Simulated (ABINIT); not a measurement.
# Rhodium (Fm-3m): electron-phonon coupling, part 4 of 5

Wanted: the coupling constant λ of Rhodium (Fm-3m) at ambient pressure.

ABINIT 10.8.3; DFT LDA, scalar-relativistic, plane waves, PseudoDojo norm-conserving pseudopotentials.

So far. Step 7 (Dispersion): All branches are real along the path. Step 8 (Density of states): At 300 K the heat capacity has reached 93 % of the Dulong-Petit value. The relaxed cell has a = 3.757 Å (conventional setting).

The database entry behind the starting cell differs from later determinations by our own check (an axis about 0.2 % short against later determinations), so it need not match the best structure at ambient conditions.

### Step 10. Coupling on the Fermi surface

The double-delta sum over the Fermi surface is done by tetrahedra, which need no width.

The input, eph.abi:

```
# electron-phonon driver
optdriver 7
eph_task 1
getwfk_filepath "nscfo_WFK"
getddb_filepath "all_DDB"
getdvdb_filepath "all_DVDB"
ddb_ngqpt 4 4 4
eph_intmeth 2
eph_fsewin 0.15
symdynmat 0
dipdip 0
dipquad 0
quadquad 0
ph_ngqpt 12 12 12
ph_nqshift 1
ph_qshift 0.0 0.0 0.0
ph_intmeth 1
ph_smear 3.0 meV
ph_ndivsm 8
ph_nqpath 3
ph_qpath 
    0.0 0.0 0.0
    0.5 0.0 0.5
    0.625 0.25 0.625
prtphdos 0

# basis, mesh and filling
ecut 40.0
ngkpt 24 24 24
nshiftk 1
shiftk 0.0 0.0 0.0
istwfk *1
occopt 7
tsmear 0.01
nband 15
nstep 100
diemac 1000000.0
prtebands 0
prtgsr 0

# cell and atoms
acell 5.020191108 5.020191108 5.020191108
rprim 
    0.0 0.7071067812 0.7071067812
    0.7071067812 0.0 0.7071067812
    0.7071067812 0.7071067812 0.0
ntypat 1
znucl 45
natom 1
typat 1
xred 
    0.0 0.0 0.0
pp_dirpath "./pseudo"
pseudos "Rh.upf"
```

The run is started by

```sh
> mrgdv merge all_DVDB dfpt_gammao_POT1 dfpt_qo_DS1_POT1 dfpt_qo_DS1_POT2 dfpt_qo_DS2_POT1 dfpt_qo_DS2_POT2 dfpt_qo_DS3_POT1 dfpt_qo_DS4_POT1 dfpt_qo_DS4_POT2 dfpt_qo_DS4_POT3 dfpt_qo_DS5_POT1 dfpt_qo_DS5_POT3 dfpt_qo_DS6_POT1 dfpt_qo_DS7_POT1 dfpt_qo_DS7_POT2
> OMP_NUM_THREADS=1 mpirun -n 8 abinit eph.abi > eph.log
```

eph.abo, the main output file:

```text
[banners, grids, parts of the stress and lines that vanish by symmetry left out]
- input  file    -> eph.abi
- output file    -> eph.abo
- root for input  files -> ephi
- root for output files -> epho

 Symmetries : space group Fm -3 m (#225); Bravais cF (face-center cubic)
================================================================================
 Values of the parameters that define the memory need of the present run
     intxc =       0    ionmov =       0      iscf =       7    lmnmax =       6
     lnmax =       6     mgfft =      30  mpssoang =       3    mqgrid =    3001
     natom =       1  nloc_mem =       1    nspden =       1   nspinor =       1
    nsppol =       1      nsym =      48    n1xccc =    2501    ntypat =       1
    occopt =       7   xclevel =       1
-    mband =          15        mffmem =           1         mkmem =          52
       mpw =        1106          nfft =       27000          nkpt =         413
================================================================================
================================================================================

--------------------------------------------------------------------------------
------------- Echo of variables that govern the present computation ------------
--------------------------------------------------------------------------------
-
- outvars: echo of selected default values
-   iomode0 =  0 , fftalg0 =312 , wfoptalg0 =  0
-
- outvars: echo of global parameters not present in the input file
-  max_nthreads =    1
-
 -outvars: echo values of preprocessed input variables --------
            acell      5.0201911080E+00  5.0201911080E+00  5.0201911080E+00 Bohr
              amu      1.02905500E+02
        ddb_ngqpt        4    4    4
           dipdip           0
          dipquad           0
             ecut      4.00000000E+01 Hartree
       eph_fsewin      1.50000000E-01 Hartree
-          fftalg         312
           istwfk        1    0    0    0    0    0    0    0    0    0
                         0    0    1    0    0    0    0    0    0    0
                         0    0    0    0    0    0    0    0    0    0
                         0    0    0    0    0    0    0    0    0    0
                         0    0    0    0    0    0    0    0    0    0
                       outvar_i_n : Printing only first  50 k-points.
              ixc       -1012
              kpt      0.00000000E+00  0.00000000E+00  0.00000000E+00
                       4.16666667E-02  0.00000000E+00  0.00000000E+00
                       8.33333333E-02  0.00000000E+00  0.00000000E+00
                       1.25000000E-01  0.00000000E+00  0.00000000E+00
                       [...]
                       outvar_i_n : Printing only first  50 k-points.
         kptrlatt       24    0    0      0   24    0      0    0   24
          kptrlen      1.20484587E+02
P           mkmem          52
            natom           1
            nband          15
            ngfft          30      30      30
             nkpt         413
            nstep         100
             nsym          48
           ntypat           1
              occ      2.000000  2.000000  2.000000  2.000000  2.000000  2.000000
                       2.000000  2.000000  1.000000  0.000000  0.000000  0.000000
                       0.000000  0.000000  0.000000
                       2.000000  2.000000  2.000000  2.000000  2.000000  2.000000
                       [...]
                       prtocc : prtvol=0, do not print more k-points.
           occopt           7
        optdriver           7
       ph_intmeth        1
        ph_ndivsm           8
         ph_ngqpt       12   12   12
        ph_nqpath           3
         ph_smear      1.10247967E-04 Hartree
        prtebands           0
           prtgsr           0
         prtphdos           0
         quadquad           0
            rprim      0.0000000000E+00  7.0710678120E-01  7.0710678120E-01
                       7.0710678120E-01  0.0000000000E+00  7.0710678120E-01
                       7.0710678120E-01  7.0710678120E-01  0.0000000000E+00
          spgroup         225
        symdynmat        0
           symrel      1  0  0   0  1  0   0  0  1      -1  0  0   0 -1  0   0  0 -1
                       0 -1  1   0 -1  0   1 -1  0       0  1 -1   0  1  0  -1  1  0
                      -1  0  0  -1  0  1  -1  1  0       1  0  0   1  0 -1   1 -1  0
                       0  1 -1   1  0 -1   0  0 -1       0 -1  1  -1  0  1   0  0  1
                       [...]
            typat      1
              wtk        0.00007    0.00058    0.00058    0.00058    0.00058    0.00058
                         0.00058    0.00058    0.00058    0.00058    0.00058    0.00058
                         0.00029    0.00043    0.00174    0.00174    0.00174    0.00174
                         0.00174    0.00174    0.00174    0.00174    0.00174    0.00174
                       [...]
                       outvars : Printing only first  50 k-points.
            znucl       45.00000

================================================================================

 chkinp: Checking input parameters for consistency.

================================================================================
== DATASET  1 ==================================================================
-   mpi_nproc: 8, omp_nthreads: 1 (-1 if OMP is not activated)

--- !DatasetInfo
iteration_state: {dtset: 1, }
dimensions: {natom: 1, nkpt: 413, mband: 15, nsppol: 1, nspinor: 1, nspden: 1, mpw: 1106, }
cutoff_energies: {ecut:  40.0, pawecutdg:  -1.0, }
electrons: {nelect:   1.70000000E+01, charge:   0.00000000E+00, occopt:   7.00000000E+00, tsmear:   1.00000000E-02, }
meta: {optdriver: 7, eph_task: 1, }
...

 mkfilename: getwfk from: nscfo_WFK

 mkfilename: getddb from: all_DDB

 mkfilename: getdvdb from: all_DVDB

- Reading GS states from WFK file: nscfo_WFK
- Reading DDB from file: all_DDB
- Reading DVDB from file: all_DVDB

  ==== Info on the Cryst% object ====
 Real(R)+Recip(G) space primitive vectors, cartesian coordinates (Bohr,Bohr^-1):
 R(1)=  0.0000000  3.5498112  3.5498112  G(1)= -0.1408526  0.1408526  0.1408526
 R(2)=  3.5498112  0.0000000  3.5498112  G(2)=  0.1408526 -0.1408526  0.1408526
 R(3)=  3.5498112  3.5498112  0.0000000  G(3)=  0.1408526  0.1408526 -0.1408526
 Unit cell volume ucvol=  8.9463473E+01 bohr^3
 Angles (23,13,12)=  6.00000000E+01  6.00000000E+01  6.00000000E+01 degrees
 Time-reversal symmetry is present
 Reduced atomic positions [iatom, xred, symbol]:
    1)    0.0000000  0.0000000  0.0000000  Rh

 DDB file with 8 blocks has been read.
- Cannot find dielectric tensor and Born effective charges in DDB file: all_DDB
 Values initialized with zeros.
- Cannot find quadrupole tensor in DDB file: all_DDB
 Values initialized with zeros.
       Homogeneous q point set in the B.Z.
 Grid q points  :       64
  1)   0.00000000E+00  0.00000000E+00  0.00000000E+00
  2)   2.50000000E-01  0.00000000E+00  0.00000000E+00
  3)   5.00000000E-01  0.00000000E+00  0.00000000E+00
  4)  -2.50000000E-01  0.00000000E+00  0.00000000E+00
  5)   0.00000000E+00  2.50000000E-01  0.00000000E+00
  6)   2.50000000E-01  2.50000000E-01  0.00000000E+00
  7)   5.00000000E-01  2.50000000E-01  0.00000000E+00
  8)  -2.50000000E-01  2.50000000E-01  0.00000000E+00
  9)   0.00000000E+00  5.00000000E-01  0.00000000E+00
 10)   2.50000000E-01  5.00000000E-01  0.00000000E+00
 11)   5.00000000E-01  5.00000000E-01  0.00000000E+00
 12)  -2.50000000E-01  5.00000000E-01  0.00000000E+00
 13)   0.00000000E+00 -2.50000000E-01  0.00000000E+00
 14)   2.50000000E-01 -2.50000000E-01  0.00000000E+00
[...]
58)   2.50000000E-01  5.00000000E-01 -2.50000000E-01
 59)   5.00000000E-01  5.00000000E-01 -2.50000000E-01
 60)  -2.50000000E-01  5.00000000E-01 -2.50000000E-01
 61)   0.00000000E+00 -2.50000000E-01 -2.50000000E-01
 62)   2.50000000E-01 -2.50000000E-01 -2.50000000E-01
 63)   5.00000000E-01 -2.50000000E-01 -2.50000000E-01
 64)  -2.50000000E-01 -2.50000000E-01 -2.50000000E-01

 The interatomic forces have been obtained

--- Pseudopotential description ------------------------------------------------
- pspini: atom type   1  psp file is ./pseudo/Rh.upf

   3.67083684E+02                                ecore*ucvol(ha*bohr**3)
--------------------------------------------------------------------------------

 Linear tetrahedron method.
 Mesh step:  10.0 (meV) with npts: 11974
 From emin: -68.2 to emax:  51.5 (eV)
 Number of k-points in the IBZ: 413
 Fermi level:   1.68446888E+01 (eV)
 Total electron DOS at Fermi level in states/eV:   1.20905862E+00
 Total number of electrons at eF:   17.0

- Writing electron DOS to file: epho_EDOS

 ==== Fermi surface info ====
 FS integration done with tetrahedron method
 Total number of k-points in the full mesh: 13824
 For spin: 1
    Number of BZ k-points close to the Fermi surface: 13824 [100.0 %]
    Maximum number of bands crossing the Fermi level: 5
    min band: 6
    Max band: 10

 q-point =    0.000000E+00    0.000000E+00    0.000000E+00
 Mode number    Frequency (Ha)  Linewidth (Ha)  Lambda(q,n)
    1        0.000000E+00    0.000000E+00    0.000000E+00
    2        0.000000E+00    0.000000E+00    0.000000E+00
    3        0.000000E+00    0.000000E+00    0.000000E+00

 q-point =    2.500000E-01    0.000000E+00    0.000000E+00
 Mode number    Frequency (Ha)  Linewidth (Ha)  Lambda(q,n)
    1        4.782095E-04    5.559985E-06    2.352282E-01
    2        4.782095E-04    5.556276E-06    2.350712E-01
    3        9.574696E-04    1.137748E-05    1.200738E-01

 q-point =    5.000000E-01    0.000000E+00    0.000000E+00
 Mode number    Frequency (Ha)  Linewidth (Ha)  Lambda(q,n)
    1        6.710757E-04    6.633397E-06    1.425099E-01
    2        6.710757E-04    6.635076E-06    1.425460E-01
    3        1.171909E-03    8.759280E-06    6.170672E-02

 q-point =    2.500000E-01    2.500000E-01    0.000000E+00
 Mode number    Frequency (Ha)  Linewidth (Ha)  Lambda(q,n)
    1        6.515613E-04    6.061351E-06    1.381373E-01
    2        6.515613E-04    6.191936E-06    1.411133E-01
    3        9.998311E-04    4.846503E-06    4.690588E-02

 q-point =    5.000000E-01    2.500000E-01    0.000000E+00
 Mode number    Frequency (Ha)  Linewidth (Ha)  Lambda(q,n)
    1        7.855797E-04    8.761002E-06    1.373490E-01
    2        8.636338E-04    2.012905E-05    2.611055E-01
[...]
q-point =   -2.500000E-01    2.500000E-01    0.000000E+00
 Mode number    Frequency (Ha)  Linewidth (Ha)  Lambda(q,n)
[...]
3        1.083711E-03    1.953412E-05    1.609234E-01

 q-point =    5.000000E-01    5.000000E-01    0.000000E+00
 Mode number    Frequency (Ha)  Linewidth (Ha)  Lambda(q,n)
    1        8.894462E-04    8.069561E-06    9.868762E-02
    2        8.894462E-04    8.069561E-06    9.868762E-02
    3        1.130076E-03    5.836451E-05    4.421663E-01

 q-point =   -2.500000E-01    5.000000E-01    2.500000E-01
 Mode number    Frequency (Ha)  Linewidth (Ha)  Lambda(q,n)
    1        8.948668E-04    1.259567E-05    1.521796E-01
    2        9.819643E-04    1.358991E-05    1.363569E-01
    3        9.819643E-04    1.347325E-05    1.351865E-01

 lambda=   0.5201

== END DATASET(S) ==============================================================
================================================================================

 -outvars: echo values of variables after computation
            acell      5.0201911080E+00  5.0201911080E+00  5.0201911080E+00 Bohr
           etotal      0.0000000000E+00
            fcart      0.0000000000E+00  0.0000000000E+00  0.0000000000E+00
           strten      0.0000000000E+00  0.0000000000E+00  0.0000000000E+00
================================================================================
```

It took 66 s on 8 MPI ranks of Arm Neoverse V2, shared host.

This step gave:

| Item | Value |
| --- | --- |
| electron-phonon coupling constant | 0.5201 |
| density of states at the Fermi level | 1.209 states/eV/cell |
| logarithmic mean frequency weighted by the coupling | 253.7 K |

Couplings of single modes at the solved wavevectors; frequencies and widths converted from Hartree. Mode couplings:

| q (fractions) | mode | frequency (cm⁻¹) | lambda | linewidth (GHz) |
| --- | --- | --- | --- | --- |
| 0.25 0 0 | 1 | 105 | 0.2352 | 36.58 |
| 0.25 0 0 | 2 | 105 | 0.2351 | 36.56 |
| 0.25 0 0 | 3 | 210.1 | 0.1201 | 74.86 |
| 0.5 0 0 | 1 | 147.3 | 0.1425 | 43.65 |
| 0.5 0 0 | 2 | 147.3 | 0.1425 | 43.66 |
| 0.5 0 0 | 3 | 257.2 | 0.0617 | 57.63 |
| 0.25 0.25 0 | 1 | 143 | 0.1381 | 39.88 |
| 0.25 0.25 0 | 2 | 143 | 0.1411 | 40.74 |
| 0.25 0.25 0 | 3 | 219.4 | 0.0469 | 31.89 |
| 0.5 0.25 0 | 1 | 172.4 | 0.1373 | 57.64 |
| 0.5 0.25 0 | 2 | 189.5 | 0.2611 | 132.4 |
| 0.5 0.25 0 | 3 | 240 | 0.1075 | 87.39 |
| -0.25 0.25 0 | 1 | 148.5 | 0.2867 | 89.26 |
| -0.25 0.25 0 | 2 | 180.8 | 0.2702 | 124.7 |
| -0.25 0.25 0 | 3 | 237.8 | 0.1609 | 128.5 |
| 0.5 0.5 0 | 1 | 195.2 | 0.0987 | 53.1 |
| 0.5 0.5 0 | 2 | 195.2 | 0.0987 | 53.1 |
| 0.5 0.5 0 | 3 | 248 | 0.4422 | 384 |
| -0.25 0.5 0.25 | 1 | 196.4 | 0.1522 | 82.88 |
| -0.25 0.5 0.25 | 2 | 215.5 | 0.1364 | 89.42 |
| -0.25 0.5 0.25 | 3 | 215.5 | 0.1352 | 88.65 |

ω_log is not in the output file: it is worked out here from the mode couplings with the weights of the stars. The run also writes an interpolated α²F; it is smeared by 3 meV, which distorts soft spectra, and is not used here.

λ sums to 0.52 on the q mesh, where the acoustic modes at Γ count as zero; the strongest single coupling, 0.44, is that of mode 3 at q = (0.5 0.5 0) (the Gaussian sums give totals of 0.43 and 0.44), a spike that the Gaussian sums don't show.

(Part 4 of 5 ends here.)

[Host names and launcher messages were left out of these logs when they were recorded.]

[Logs are printed without paths, hosts, clocks, repeated set-up lines and the standing remarks that a program may print on its own settings, such as how far it seeks lower states.]

[Hosts, paths, dates, database ids (printed as entryN), source tags and the programs' standing remarks are cut or masked in the printed files.]
